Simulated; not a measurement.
Computed results, one entry a study.

```
NiTe2 (P-3m1): Migdal–Eliashberg transition temperature
1.0
     3.83600    0.00000    0.00000
    -1.91800    3.32207    0.00000
     0.00000    0.00000    5.13319
Ni Te
1 2
Direct
  0.00000 0.00000 0.00000
  0.33333 0.66667 0.25147
  0.66667 0.33333 0.74853
# method: DFT PBEsol, scalar-relativistic, plane waves, PAW
# program: unnamed code
# settings of one run: cutoff 420 eV, 9×9×6 k-mesh, Methfessel-Paxton occupations, smearing width 0.2 eV, 12×12×8 scattering mesh, 3×3×2 q-mesh
# cost: 7 runs, 15 min in all on 8 threads of Arm Neoverse V1, shared host (the runs of this entry)
# notes: This run has no spin polarisation, although Ni can carry a moment. The program’s warnings: phonon interpolation lacks quadrupole term. The resistivity is not converged: the component that moves most changes by 32 % between the two finest meshes at 300 K. By the run’s own test λ is not converged in the fine mesh: it moves by 18 % between the two finest. The run’s transport test calls it not converged in the mesh; ρ(300 K) moves by 32 % in the component that moves most. μ* is a typed number, phonons are harmonic, and spin fluctuations are left out; at μ* = 0.13 McMillan’s formula turns 1 % in λ into about 6.2 % in Tc.
# meshes: q 3×3×2, k 9×9×6, scattering 12×12×8
# coupling constant λ: 0.446
# log mean phonon energy ħω_log: 11.4 meV
# Allen–Dynes Tc at μ* = 0.1: 1 K
# Allen–Dynes Tc at μ* = 0.13: 0.523 K
# anisotropic Eliashberg Tc at μ* = 0.1: 1.1 K
# anisotropic Eliashberg Tc at μ* = 0.13: 0.618 K
```

[Logs are printed without paths, hosts, clocks, repeated set-up lines and the standing remarks that a program may print on its own settings, such as how far it seeks lower states.]

[Hosts, paths, dates, database ids (printed as entryN), source tags and the programs' standing remarks are cut or masked in the printed files.]
